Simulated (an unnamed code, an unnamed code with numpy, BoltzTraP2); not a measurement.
## AlGaN2: |S| of electrons against n = N_ionised, fitted and tested on a withheld row

System: AlGaN2, 1 Al, 1 Ga and 2 N in the cell, space group P-4m2. Cell as run: a = 3.115, b = 3.115, c = 4.384 Å, angles 90.0, 90.0, 90.0°, 4 atoms. From the study “AlGaN2: polar coupling, polarons and model mobilities”.

Method: DFT LDA, scalar-relativistic, plane waves, PAW (unnamed code). Settings shared by all rows: cutoff 420 eV. The relaxation-time mobilities include in-scattering, computed again from the inputs after a first pass without it. The continuum model cannot tell whether a carrier traps itself on a few atoms, as holes do in many halides and oxides. Two models stand side by side: the polaron model dresses the carrier and counts polar modes alone, while the relaxation-time model keeps the bare mass and adds acoustic and impurity scattering, so their mobilities need not agree. Hellwarth's formula also reads low where kT is well under the phonon energy, by about 3kT/2ħω. These are closed-form models on parabolic, isotropic bands, good for trends.

Parabolic valleys; elastic rates added, polar scattering with in-scattering (Rode's ladder).

The table, with one value held back:

```
n = N_ionised (cm⁻³)  |S| of electrons (μV/K)
            1.000e15                      895
            1.000e16                        ?
            1.000e17                      517
            1.000e18                      330
            1.000e19                      141
            1.000e20                       43
```

Fit the rows given and predict the |S| of electrons at n = N_ionised = 1.000e16 cm⁻³.

**Law.** For a non-degenerate semiconductor the Seebeck coefficient moves by (k/e) ln 10 = 198 μV/K for each decade of carriers, a straight line in log10 n. Only rows with |S| over 200 μV/K (a picked bound, near the onset of degeneracy) and past any maximum of |S| are used. In symbols, S = c0 + c1 log10 n, with |S| of electrons in μV/K.

**Fit.** Least squares on 3 rows: the means are 16.6667 for log10 n and 580.667 for the value; the sums about the means are Sxx = 4.66667 and Sxy = -879.333. So c1 = Sxy/Sxx = -188.43 and c0 = 580.667 − c1 × 16.6667 = 3721.14.

| n = N_ionised (cm⁻³) | log10 n | computed | fit | computed − fit |
| --- | --- | --- | --- | --- |
| 1.000e15 | 15 | 895 | 894.7 | 0.3 |
| 1.000e17 | 17 | 517 | 517.8 | -0.8 |
| 1.000e18 | 18 | 330 | 329.4 | 0.6 |

The slope is -188 μV/K a decade, 95 % of the non-degenerate 198.

**Prediction.** At n = N_ionised = 1.000e16 cm⁻³, log10 n = 16, so the law predicts 706.3 μV/K. The computed value is 702 μV/K, 4.3 below the prediction (0.6 % of it). The row lies between fitted rows, so this is an interpolation.

Wall times in the study that this comes from, which may hold more runs than are used here (LDA, AlGaN2, 4 atoms), all on 2 threads of Arm Neoverse V2, shared host:

| program | run | k-mesh | cutoff | dense mesh | runs | wall time |
| --- | --- | --- | --- | --- | --- | --- |
| unnamed code | SCF | 6×6×4 | 420 eV | – | 3 | 0.97 to 1.4 s each |
| unnamed code | cell relaxation | 8×8×6 | 420 eV | – | 2 | 4.2 to 14 s each |
| unnamed code | SCF | 8×8×6 | 420 eV | – | 1 | 1.8 s |
| unnamed code | SCF, dense-mesh levels and bands, from a saved state | 8×8×6 | 420 eV | 18×18×14 | 1 | 14 s |
| unnamed code | SCF and states at listed k-points, from a saved state | 8×8×6 | 420 eV | – | 1 | 8.3 s |
| BoltzTraP2 | BoltzTraP2 interpolation and integration | – | – | 18×18×14 | 1 | 4.9 s |
| unnamed code | relaxation of atoms and states at listed k-points | 6×6×4 | 420 eV | – | 6 | 2.6 to 8.7 s each |
| unnamed code | DFPT phonons | 8×8×6 | 420 eV | – | 1 | 68 s |

[Launcher and loader lines and one remark on files are left out of these logs.]

[Logs are printed without paths, hosts, clocks, repeated set-up lines and the standing remarks that a program may print on its own settings, such as how far it seeks lower states.]

[Hosts, paths, dates, database ids (printed as entryN), source tags and the programs' standing remarks are cut or masked in the printed files.]
